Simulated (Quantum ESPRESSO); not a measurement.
Computed results, one entry a study.

### CaMn2P2: energy against a fixed spin moment

It takes space group P-3m1 (No. 164, trigonal). Conventional cell: a = 3.795 Å, b = 3.795 Å, c = 6.782 Å, α = 90.00°, β = 90.00°, γ = 120.00°. Nearest to Ca lie 6 P at 2.91 Å. Mn has 4 P at 2.27 to 2.30 Å nearest. Nearest to P lie 4 Mn at 2.27 to 2.30 Å and 3 Ca at 2.91 Å. Farther neighbours are not listed.

```
CELL_PARAMETERS angstrom
3.79455 0.00000 0.00000
-1.89728 3.28618 0.00000
0.00000 0.00000 6.78174
ATOMIC_POSITIONS crystal
Ca 0.00000 0.00000 0.00000
Mn 0.33333 0.66667 0.61665
Mn 0.66667 0.33333 0.38335
P 0.66667 0.33333 0.71801
P 0.33333 0.66667 0.28199
```

| Item | Value |
| --- | --- |
| method | PBEsol; plane waves with GBRV 1.5 PBEsol potentials, no spin-orbit coupling (and 1 further level or step) |
| program | Quantum ESPRESSO 7.5 |
| settings of one run | GBRV 1.5 PBEsol, cutoff 544.23 eV, 8×8×4 k-mesh, 38 bands, fermi-dirac occupations, smearing width 0.1 eV, collinear spin, SCF threshold 1.00e-8, starting moments 0 3.5 3.5 0 0 μB |
| cost | 12 runs, 15 min in all on 2 MPI ranks of Intel Xeon 6975P-C (Granite Rapids), shared host (the runs of this entry) |
| notes | The run is spin-polarised, with a total moment of 3.80 μB a cell (absolute 4.30). All runs start parallel; opposed orders may lie lower. |
| moment of the free run | 3.80 μB a cell |
| energy at zero total moment | 324 meV a cell over the lowest |
| ΔE/ΔM² from the lowest point to 4.10 and to 3.59 μB | 80 and 77 meV/μB² |

At zero total moment the site moments vanish, so the 324 meV a cell is the energy of forming them. The points show one minimum alone.

[Logs and program files are shortened in this print: banners, set-up blocks, solver, clock and traceback lines can be left out without a mark of their own.]

[Logs are printed without paths, hosts, clocks, repeated set-up lines and the standing remarks that a program may print on its own settings, such as how far it seeks lower states.]

[Hosts, paths, dates, database ids (printed as entryN), source tags and the programs' standing remarks are cut or masked in the printed files.]

[Where a cell is said to come from a database of computed structures, the database is the Materials Project.]
